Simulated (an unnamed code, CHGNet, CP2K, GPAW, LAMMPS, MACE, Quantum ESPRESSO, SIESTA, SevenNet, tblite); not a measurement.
**Ga2O3 with crystalline order left by the classical run (95 atoms) in GPAW**

How do the settings of GPAW change the result for Ga2O3 with crystalline order left by the classical run (95 atoms)? A plane-wave run serves as the yardstick.

Method: the method is named at each step, in GPAW 26.7.0.

## 1. Set-up

The cell holds 95 atoms: 38 Ga and 57 O. Its edges and angles: a = 9.848 Å, b = 9.848 Å, c = 9.848 Å, α = 90.0°, β = 90.0°, γ = 90.0°. 95 atoms (38 Fe, 57 O) placed at random at 5.32 g/cm³, melted at 5000 K for 10 ps at fixed volume with the Morse and Coulomb pair potential with partial charges (Pedone, Malavasi, Menziani, Cormack and Segre, J. Phys. Chem. B 110, 11780 (2006)). Quenched from 5000 K to 300 K at 50 K/ps and fixed volume, held 5 ps, then minimised at fixed cell. Then Fe was replaced by Ga and the cell scaled by 1.003 (the potential has no terms for the new elements, so the cell is a start for a DFT relaxation).

The yardstick, on the same geometry:

| Quantity | Value |
| --- | --- |
| method | Kohn-Sham DFT, PBE, SSSP efficiency 1.3.0 pseudopotentials, plane waves (Quantum ESPRESSO 7.5); sssp-pbe-1.3.0-efficiency, cutoffs 60/480 Ry, Γ point |
| r.m.s. force component | 0.3345 eV/Å |
| longest force | 1.197 eV/Å |
| pressure | -3.035 GPa |
| gap (highest filled to lowest empty level) | 0.9119 eV |
| time | 9.1 min on 4 MPI ranks of Arm Neoverse V1, shared host |
| CPU time | 36 min |

## 2. PBE, LCAO dzp, h 0.18 Å

Method: Kohn-Sham DFT, PBE, PAW, atomic orbitals (dzp).

File run.py:

```python
import numpy as np
from ase.io import read
from gpaw import GPAW, FermiDirac
from ase.parallel import parprint as print

atoms = read("structure.xyz")
atoms.calc = GPAW(
    mode="lcao",
    basis="dzp",
    h=0.18,
    xc="PBE",
    kpts={"size": (1, 1, 1), "gamma": True},
    occupations=FermiDirac(0.05),
    maxiter=200,
    symmetry={"point_group": False},
    txt="gpaw.txt",
)
energy = atoms.get_potential_energy(force_consistent=True)
forces = atoms.get_forces()
print(f"energy {energy:.6f} eV")
print("forces (eV/A)")
for i, (a, f) in enumerate(zip(atoms, forces)):
    print(f"{i:4d} {a.symbol:2s} {f[0]:10.5f} {f[1]:10.5f} {f[2]:10.5f}")
print(f"Fermi level {atoms.calc.get_fermi_level():.4f} eV")
for k in range(len(atoms.calc.get_ibz_k_points())):
    for s in range(atoms.calc.get_number_of_spins()):
        e = atoms.calc.get_eigenvalues(kpt=k, spin=s)
        n = np.searchsorted(e, atoms.calc.get_fermi_level())
        print(f"k {k} spin {s} levels about the Fermi level:", np.round(e[max(n - 6, 0):n], 4).tolist(), "|", np.round(e[n:n + 6], 4).tolist())
```

File structure.xyz:

```xyz
95
Lattice="9.84786 0.00000 0.00000 0.00000 9.84786 0.00000 0.00000 0.00000 9.84786" Properties=species:S:1:pos:R:3 pbc="T T T"
Ga 6.75435 2.88168 1.19110
Ga 2.24492 2.99001 7.29667
Ga 5.73106 7.10976 7.54277
Ga 9.34739 0.60879 6.56448
Ga 4.50264 1.04742 9.19672
Ga 7.48043 5.53735 9.44528
Ga 7.07037 5.99232 5.08100
Ga 0.86316 8.52795 4.66217
Ga 4.53976 1.24782 4.47467
Ga 2.50766 6.09514 2.02472
Ga 2.54538 2.37806 1.39200
Ga 0.98291 8.41894 9.75381
Ga 2.57167 9.27727 7.09075
Ga 1.21365 1.42282 4.28894
Ga 4.39825 7.92743 0.14220
Ga 2.28835 6.32528 7.97706
Ga 6.13266 6.65902 2.11827
Ga 0.86740 1.34985 9.05058
Ga 2.56497 9.31519 2.31700
Ga 1.70752 3.92063 3.64617
Ga 7.24990 9.00961 4.46266
Ga 0.41026 4.76774 9.81645
Ga 9.31312 4.03093 6.50303
Ga 7.55085 2.44207 4.47733
Ga 4.35689 7.87208 4.76843
Ga 3.91659 5.09715 5.70930
Ga 5.11025 4.06923 3.27865
Ga 0.72451 5.96869 5.20971
Ga 8.86130 4.40318 2.62800
Ga 9.25108 7.50673 7.33232
Ga 8.89055 7.81526 2.29071
Ga 7.49885 9.23207 9.46340
Ga 7.99971 2.53661 8.51761
Ga 5.94880 0.12950 6.82378
Ga 5.88114 0.15865 1.99646
Ga 5.73195 3.49776 7.03649
Ga 9.30879 1.01433 1.91925
Ga 4.46561 4.50224 9.67030
O 4.22582 6.92354 1.82658
O 5.30790 8.98115 8.40860
O 2.79492 5.54306 9.75352
O 7.27974 7.23414 3.60707
O 6.40160 3.69620 9.00104
O 7.19041 4.41056 3.91777
O 7.78877 9.68360 2.75720
O 7.63327 7.43149 8.34606
O 9.22380 1.61968 4.92974
O 3.01847 1.14925 3.28466
O 0.37668 9.38225 8.12370
O 8.82723 4.53523 8.30844
O 0.46433 6.65932 8.92610
O 0.56517 9.70516 3.16057
O 4.85913 3.33192 5.10868
O 9.10691 8.83885 0.67182
O 8.76391 6.03979 6.07190
O 8.99060 1.54986 0.00335
[... 35 atom lines left out ...]
O 3.83426 4.16200 7.54208
O 6.44917 1.11035 0.35068
O 1.72505 7.76169 1.47639
O 0.09227 7.04496 3.73933
```

On the command line:

```
$ OMP_NUM_THREADS=1 mpirun -np 2 gpaw python run.py > output.txt
```

The log of the run:

```text
energy -516.390107 eV
forces (eV/A)
   0 Ga   -0.18077    0.03843    0.45172
   1 Ga   -0.03666    0.35693   -0.71668
   2 Ga   -0.29558   -0.17347   -0.48151
   3 Ga    0.13440   -0.22982   -0.26417
   4 Ga   -0.07714   -0.09715   -0.09780
   5 Ga    0.10086    0.11577   -0.26177
   6 Ga   -0.40787   -0.48952    0.08343
   7 Ga   -0.33099    0.05737    0.55551
   8 Ga    0.13104   -0.19112   -0.21379
   9 Ga    0.28690   -0.63121   -0.40493
  10 Ga   -0.55455    0.20416    0.34405
  11 Ga    0.17491   -0.10063   -1.02606
  12 Ga   -0.12769    0.55456    0.24995
  13 Ga    0.67926    0.44089    0.01747
  14 Ga    0.26795    0.27491    0.03225
  15 Ga   -0.17555   -0.03652   -0.08617
  16 Ga    0.44460    0.02437   -0.11650
  17 Ga    0.09198    0.24762   -0.41466
  18 Ga   -0.04679    0.18368    0.59159
  19 Ga    0.53261   -0.37067    1.13763
  20 Ga   -0.17011    0.29080    0.27345
  21 Ga    0.26031   -0.41486   -0.24877
  22 Ga    0.16266    0.25063   -0.19513
  23 Ga   -0.13204    0.15303    0.44456
[...]
87 O     0.05924   -0.06712   -0.33324
  88 O    -0.47666    0.41063   -0.35519
  89 O    -0.23219    0.06182   -0.33881
  90 O     0.10128    0.32774   -0.78039
  91 O     0.23538   -0.25455    0.11072
  92 O    -0.09816   -0.24424   -0.42801
  93 O     0.19481    0.03376    1.10577
  94 O    -0.32667    0.07700   -1.31364
Fermi level 6.5456 eV
k 0 spin 0 levels about the Fermi level: [5.8068, 5.8766, 5.9937, 6.0546, 6.108, 6.1384] | [6.9235, 9.4727, 9.5865, 9.6548, 9.7747, 9.8981]
```

gpaw.txt:

```text
Input parameters:
  mode=LCAO(),
  basis={'default': 'dzp'},
  h=0.18,
  kpts=MonkhorstPack(size=(1, 1, 1), gamma=True),
  maxiter=200,
  occupations=Occupations(name='fermi-dirac', width=0.05, fixmagmom=False),
  symmetry=Symmetry(point_group=False),
  xc=XC(name='PBE')
Unit cell  # Å
| periodic |        x |        y |        z |  lengths |    angles |
|----------|----------|----------|----------|----------|-----------|
|      yes | 9.847860 | 0.000000 | 0.000000 | 9.847860 | 90.000000 |
|      yes | 0.000000 | 9.847860 | 0.000000 | 9.847860 | 90.000000 |
|      yes | 0.000000 | 0.000000 | 9.847860 | 9.847860 | 90.000000 |
Number of symmetries: 1
Symmetry operations  # r_c * U_cc + t_c -> r_c
|   | kind |            matrix            |
|---|------|------------------------------|
| 0 |  E   |  1, 0, 0,  0, 1, 0,  0, 0, 1 |
BZ-sampling:
  Number of BZ points: 1
  Number of IBZ points: 1
  Monkhorst-Pack size: [1, 1, 1]
  Monkhorst-Pack shift: [0, 0, 0]
[... lines left out ...]
        l=0, rc=2.2969 Bohr: 2s-dz split-valence wave
        l=1, rc=2.8906 Bohr: 2p-dz split-valence wave
        l=2, rc=5.3906 Bohr: d-type Gaussian polarization
      Number of RI-basis functions 0
Reference energy: -2125946.099265  # eV
eigensolver:
density mixing:
  MSR1-Mixer
occupation numbers:
  Fermi-Dirac:
    width: 0.0500  # eV
FastPoissonSolver using
    Stencil: 6*3+1=19 point O(h^6) finite-difference Laplacian
xc functional:
  name: PBE with 2 nearest neighbor stencil
interpolation: tri-quintic # 5. degree polynomial
convergence criteria:
- Maximum [total energy] change in last 3 cyles: 0.0005 eV / valence electron
- Maximum integral of absolute [dens]ity change: 0.0001 electrons / valence electron
- Maximum integral of absolute [eigenst]ate change: 4e-08 eV^2 / valence electron
maximum number of iterations: 200
SCF iterations
|iter     |      energy | eigst |  dens |
|---------|-------------|-------|-------|
|iter:   1| -574.656233 |      c|       |
|iter:   2| -559.647157 |      c| -0.75 |
|iter:   3| -517.102114 |      c| -0.80 |
|iter:   4| -516.553818 |      c| -1.43 |
|iter:   5| -516.462272 |      c| -1.71 |
|iter:   6| -516.390685c|      c| -2.41 |
|iter:   7| -516.389808c|      c| -2.97 |
|iter:   8| -516.389856c|      c| -3.30 |
|iter:   9| -516.389634c|      c| -3.62 |
|iter:  10| -516.389634c|      c| -4.35c|
Converged in 10 steps
Energy contributions relative to reference atoms: (reference = -2125946.099265)
Energy contributions:
  Kinetic:        1361.702999
  Coulomb:       -1183.966916
  Zero:             15.624911
  External:          0.000000
  Xc:             -709.750154
  Entropy:          -0.000948
  Spinorbit:         0.000000
  ----------------------------
  Free energy:    -516.390107
  Extrapolated:   -516.389634
dipole moment: (-18.008867, 37.847020, 69.291244)  # |e|*Ang
Fermi level: 6.546
Eigenvalues  # (at kpt = [0.000, 0.000, 0.000])
| band index |      eig [eV] | occ [0-2] |
|------------|---------------|-----------|
|          0 |       -13.263 |     2.000 |
|        ... |               |           |
|        220 |         5.722 |     2.000 |
|        221 |         5.768 |     2.000 |
[...]
|        235 |        10.150 |     0.000 |
|        ... |               |           |
|        277 |        14.102 |     0.000 |
Gap: 0.785 eV
Transition (v -> c):
  (s=0, k=0, n=227, [0.00, 0.00, 0.00]) -> (s=0, k=0, n=228, [0.00, 0.00, 0.00])
No difference between direct/indirect transitions
```

Banners, paths, timers and routine set-up lines are dropped from the logs unmarked, and long logs keep their key lines alone; longer cuts are marked.

Against the reference:

```yaml
r_m_s_force_component: 0.4244 eV/Å
r_m_s_difference_of_force_components: 281.9 meV/Å
longest_difference_of_force_vectors: 1119 meV/Å
force_difference_over_r_m_s_force: 84.28 %
slope_of_forces_against_the_reference_s: 0.95
correlation_of_force_components: 0.7486
spacing_of_highest_filled_and_lowest_empty_level: 0.7851 eV
gap_difference: -0.1268 eV
```

This run lies far from the reference in forces at the same functional. Basis and potentials both differ; the latter hold 456 valence electrons against the reference's 836.

Length of the force difference by element (eV/Å):

```
element  atoms  mean  most
     Ga     38  0.39  0.78
      O     57  0.48   1.1
```

Levels nearest the highest filled one (eV from it): -0.33, -0.26, -0.14, -0.08, -0.03, 0.00, 0.79, 3.33, 3.45, 3.52, 3.64, 3.76.

Local excerpt of 12 atoms (numbers count through the whole input) about Ga22, which has 5 bonded neighbours where the commonest count for Ga is 6; x, y, z are measured from there.

```
atom      x      y      z  distance (Å)  bonds     Fx     Fy  Fz (eV/Å)
Ga22   0.00   0.00   0.00          0.00      5   0.26  -0.41      -0.25
 O81   1.06  -1.60  -0.25          1.93      4   0.77   0.16       0.00
 O82   0.41   0.29   1.98          2.05      4  -0.38   0.16      -0.37
 O51   0.05   1.89  -0.89          2.09      4   0.07  -0.36      -0.04
 O50  -1.43  -0.23  -1.51          2.09      4  -0.13  -0.34       1.26
 O61  -1.81  -0.77   0.80          2.13      4  -0.05   0.36      -0.17
 O41   2.38   0.78  -0.06          2.51      3   0.05  -0.19       0.25
 Ga6  -2.78   0.77  -0.37          2.91      6   0.10   0.12      -0.26
 O67  -2.20   1.57   1.36          3.02      4  -0.48  -0.37       0.56
Ga29  -1.40  -0.36   2.66          3.03      6  -0.46   0.29       0.39
 O71   0.95   0.07  -2.89          3.04      4   0.12  -0.40       0.37
Ga16   1.88   1.56  -1.84          3.06      6  -0.18  -0.04      -0.09
```

Atoms are counted from 1 here, from 0 in the log.

Forces lie 84 % from the reference's.

## 3. PBE, LCAO dzp, h 0.25 Å

Method: Kohn-Sham DFT, PBE, PAW, atomic orbitals (dzp).

run.py, as its differences from that of step 2:

```diff
@@ -3,3 +3,2 @@
 from gpaw import GPAW, FermiDirac
-from ase.parallel import parprint as print
 
@@ -9,3 +8,3 @@
     basis="dzp",
-    h=0.18,
+    h=0.25,
     xc="PBE",
```

structure.xyz is that of step 2.

On the command line:

```
$ OMP_NUM_THREADS=1 python run.py > output.txt
```

The log of the run:

```text
energy -485.855234 eV
forces (eV/A)
   0 Ga   -0.18640    0.04432    0.46673
   1 Ga   -0.03484    0.35019   -0.69669
   2 Ga   -0.30985   -0.15645   -0.47432
   3 Ga    0.13150   -0.24357   -0.24722
   4 Ga   -0.08182   -0.10635   -0.09650
   5 Ga    0.09906    0.11764   -0.27026
   6 Ga   -0.39992   -0.48352    0.08602
   7 Ga   -0.33795    0.06274    0.56622
   8 Ga    0.12517   -0.19689   -0.19256
   9 Ga    0.26382   -0.62750   -0.38687
  10 Ga   -0.55669    0.20159    0.35775
  11 Ga    0.18854   -0.09604   -1.02794
[...]
90 O    -0.40866   -0.15098   -1.43465
  91 O     0.46609    0.16896    0.53689
  92 O    -0.74108   -0.22228   -0.68126
  93 O     0.17228    0.19369    1.12741
  94 O    -0.80130    0.53432   -1.88190
Fermi level 6.5520 eV
k 0 spin 0 levels about the Fermi level: [5.8208, 5.8905, 6.0074, 6.0672, 6.1211, 6.1505] | [6.9238, 9.4859, 9.5991, 9.6665, 9.7884, 9.9093]
```

gpaw.txt:

```text
Input parameters:
  mode=LCAO(),
  basis={'default': 'dzp'},
  h=0.25,
  kpts=MonkhorstPack(size=(1, 1, 1), gamma=True),
  maxiter=200,
  occupations=Occupations(name='fermi-dirac', width=0.05, fixmagmom=False),
  symmetry=Symmetry(point_group=False),
  xc=XC(name='PBE')
[... lines left out ...]
  Fermi-Dirac:
[... lines left out ...]
convergence criteria:
- Maximum [total energy] change in last 3 cyles: 0.0005 eV / valence electron
[... lines left out ...]
Converged in 10 steps
[... lines left out ...]
  Free energy:    -485.855234
[... lines left out ...]
Fermi level: 6.552
[... lines left out ...]
|          0 |       -13.283 |     2.000 |
|        ... |               |           |
|        220 |         5.737 |     2.000 |
|        221 |         5.780 |     2.000 |
[...]
|        235 |        10.163 |     0.000 |
|        ... |               |           |
|        277 |        14.112 |     0.000 |
Gap: 0.773 eV
Transition (v -> c):
  (s=0, k=0, n=227, [0.00, 0.00, 0.00]) -> (s=0, k=0, n=228, [0.00, 0.00, 0.00])
No difference between direct/indirect transitions
```

Compared with the plane-wave run:

* r.m.s. force component: 0.5434 eV/Å
* r.m.s. difference of force components: 445.3 meV/Å
* longest difference of force vectors: 1584 meV/Å
* force difference over r.m.s. force: 133.2 %
* slope of forces against the reference's: 0.9336
* correlation of force components: 0.5746
* gap (highest filled to lowest empty level): 0.7733 eV
* gap difference: -0.1386 eV
* energy less the same-level run's: 321.4 meV/atom
* r.m.s. force difference from the same-level run: 322.2 meV/Å

This is a coarse setting, run to see what it loses.

Against the first run (84 %), the force difference from the reference is 133 %: the grid matters here.

The forces add up to 6.4 eV/Å instead of zero, usually a sign of too coarse a grid.

## 4. revPBE, LCAO dzp, h 0.18 Å

Method: Kohn-Sham DFT, revPBE, PAW, atomic orbitals (dzp).

run.py, as its differences from that of step 3:

```diff
@@ -3,2 +3,3 @@
 from gpaw import GPAW, FermiDirac
+from ase.parallel import parprint as print
 
@@ -8,4 +9,4 @@
     basis="dzp",
-    h=0.25,
-    xc="PBE",
+    h=0.18,
+    xc="revPBE",
     kpts={"size": (1, 1, 1), "gamma": True},
```

structure.xyz is that of step 3.

On the command line:

```
$ OMP_NUM_THREADS=1 mpirun -np 2 gpaw python run.py > output.txt
```

The log of the run:

```text
energy -482.910625 eV
forces (eV/A)
   0 Ga   -0.19834    0.04071    0.44398
   1 Ga   -0.04233    0.34088   -0.69585
   2 Ga   -0.30953   -0.15574   -0.47891
   3 Ga    0.12406   -0.22925   -0.25019
   4 Ga   -0.08308   -0.14512   -0.10006
   5 Ga    0.07376    0.12860   -0.27406
   6 Ga   -0.41463   -0.47081    0.09370
   7 Ga   -0.34754    0.05322    0.57770
   8 Ga    0.12826   -0.17489   -0.18446
   9 Ga    0.29523   -0.66404   -0.35592
  10 Ga   -0.55284    0.18845    0.35622
  11 Ga    0.19485   -0.07432   -1.04423
[...]
90 O     0.13437    0.33738   -0.82626
  91 O     0.23198   -0.23738    0.16084
  92 O    -0.08026   -0.23655   -0.48159
  93 O     0.16298    0.00168    1.12646
  94 O    -0.34541    0.01773   -1.35804
Fermi level 6.6801 eV
k 0 spin 0 levels about the Fermi level: [5.9217, 5.9906, 6.107, 6.1678, 6.2214, 6.2527] | [7.0786, 9.6431, 9.7529, 9.8215, 9.9401, 10.0589]
```

gpaw.txt:

```text
Input parameters:
  mode=LCAO(),
  basis={'default': 'dzp'},
  h=0.18,
  kpts=MonkhorstPack(size=(1, 1, 1), gamma=True),
  maxiter=200,
  occupations=Occupations(name='fermi-dirac', width=0.05, fixmagmom=False),
  symmetry=Symmetry(point_group=False),
  xc=XC(name='revPBE')
[... lines left out ...]
  Fermi-Dirac:
[... lines left out ...]
convergence criteria:
- Maximum [total energy] change in last 3 cyles: 0.0005 eV / valence electron
[... lines left out ...]
Converged in 10 steps
[... lines left out ...]
  Free energy:    -482.910625
[... lines left out ...]
dipole moment: (-17.999127, 37.916760, 69.202009)  # |e|*Ang
Fermi level: 6.680
Eigenvalues  # (at kpt = [0.000, 0.000, 0.000])
| band index |      eig [eV] | occ [0-2] |
|------------|---------------|-----------|
|          0 |       -13.198 |     2.000 |
|        ... |               |           |
|        220 |         5.837 |     2.000 |
|        221 |         5.882 |     2.000 |
[...]
|        235 |        10.312 |     0.000 |
|        ... |               |           |
|        277 |        14.280 |     0.000 |
Gap: 0.826 eV
Transition (v -> c):
  (s=0, k=0, n=227, [0.00, 0.00, 0.00]) -> (s=0, k=0, n=228, [0.00, 0.00, 0.00])
No difference between direct/indirect transitions
```

Compared with the plane-wave run:

| Quantity | Value |
| --- | --- |
| r.m.s. force component | 0.4336 eV/Å |
| r.m.s. difference of force components | 302.9 meV/Å |
| longest difference of force vectors | 1207 meV/Å |
| force difference over r.m.s. force | 90.56 % |
| slope of forces against the reference's | 0.9304 |
| correlation of force components | 0.7176 |
| gap (highest filled to lowest empty level) | 0.8259 eV |
| gap difference | -0.086 eV |

Against the first run (84 %), the force difference from the reference is 91 %; the model has changed, so this is no error of the program alone.

## 5. PBE, grid h 0.24 Å

Method: Kohn-Sham DFT, PBE, PAW, finite differences on a real-space grid.

run.py, as its differences from that of step 4:

```diff
@@ -7,6 +7,5 @@
 atoms.calc = GPAW(
-    mode="lcao",
-    basis="dzp",
-    h=0.18,
-    xc="revPBE",
+    mode="fd",
+    h=0.24,
+    xc="PBE",
     kpts={"size": (1, 1, 1), "gamma": True},
@@ -15,2 +14,3 @@
     symmetry={"point_group": False},
+    nbands=490,
     txt="gpaw.txt",
```

structure.xyz is that of step 4.

The log of the run:

```text
energy -585.079203 eV
forces (eV/A)
   0 Ga   -0.00270    0.08791    0.57486
   1 Ga   -0.19592    0.44974   -0.76546
   2 Ga   -0.19276   -0.17950   -0.50948
   3 Ga    0.30722   -0.28473   -0.37978
   4 Ga    0.00395    0.05685   -0.07576
   5 Ga    0.27223   -0.09762   -0.14121
[...]
92 O    -0.36308   -0.24330   -0.38181
  93 O     0.36031    0.34973    0.85679
  94 O    -0.72432    0.88439   -1.07566
Fermi level 6.4640 eV
k 0 spin 0 levels about the Fermi level: [5.6414, 5.7099, 5.826, 5.8819, 5.9307, 5.9708] | [6.9312, 9.3649, 9.4695, 9.5488, 9.6684, 9.799]
```

gpaw.txt:

```text
Input parameters:
  mode=FD(),
  h=0.24,
  kpts=MonkhorstPack(size=(1, 1, 1), gamma=True),
  maxiter=200,
  nbands=490,
  occupations=Occupations(name='fermi-dirac', width=0.05, fixmagmom=False),
[... lines left out ...]
  Converge bands: occupied
[... lines left out ...]
  Fermi-Dirac:
[... lines left out ...]
convergence criteria:
- Maximum [total energy] change in last 3 cyles: 0.0005 eV / valence electron
[... lines left out ...]
Converged in 13 steps
[... lines left out ...]
  Free energy:    -585.079203
[... lines left out ...]
Fermi level: 6.464
[... lines left out ...]
|        ... |               |           |
|        489 |        27.081 |     0.000 |
Gap: 0.960 eV
Transition (v -> c):
  (s=0, k=0, n=227, [0.00, 0.00, 0.00]) -> (s=0, k=0, n=228, [0.00, 0.00, 0.00])
No difference between direct/indirect transitions
```

Against the reference:

```yaml
r_m_s_force_component: 0.446 eV/Å
r_m_s_difference_of_force_components: 289.4 meV/Å
longest_difference_of_force_vectors: 1099 meV/Å
force_difference_over_r_m_s_force: 86.54 %
slope_of_forces_against_the_reference_s: 1.015
correlation_of_force_components: 0.761
spacing_of_highest_filled_and_lowest_empty_level: 0.9604 eV
gap_difference: 0.0485 eV
```

This is a coarse setting, run to see what it loses.

Against the first run (84 %), the force difference from the reference is 87 %.

The forces add up to 3.2 eV/Å instead of zero, usually a sign of too coarse a grid.

[end of part 1 of 2]

[Also dropped from logs without a mark: logging warnings of Python, and SIESTA's first energy breakdown and zero terms.]

[Logs are printed without paths, hosts, clocks, repeated set-up lines and the standing remarks that a program may print on its own settings, such as how far it seeks lower states.]

[Hosts, paths, dates, database ids (printed as entryN), source tags and the programs' standing remarks are cut or masked in the printed files.]
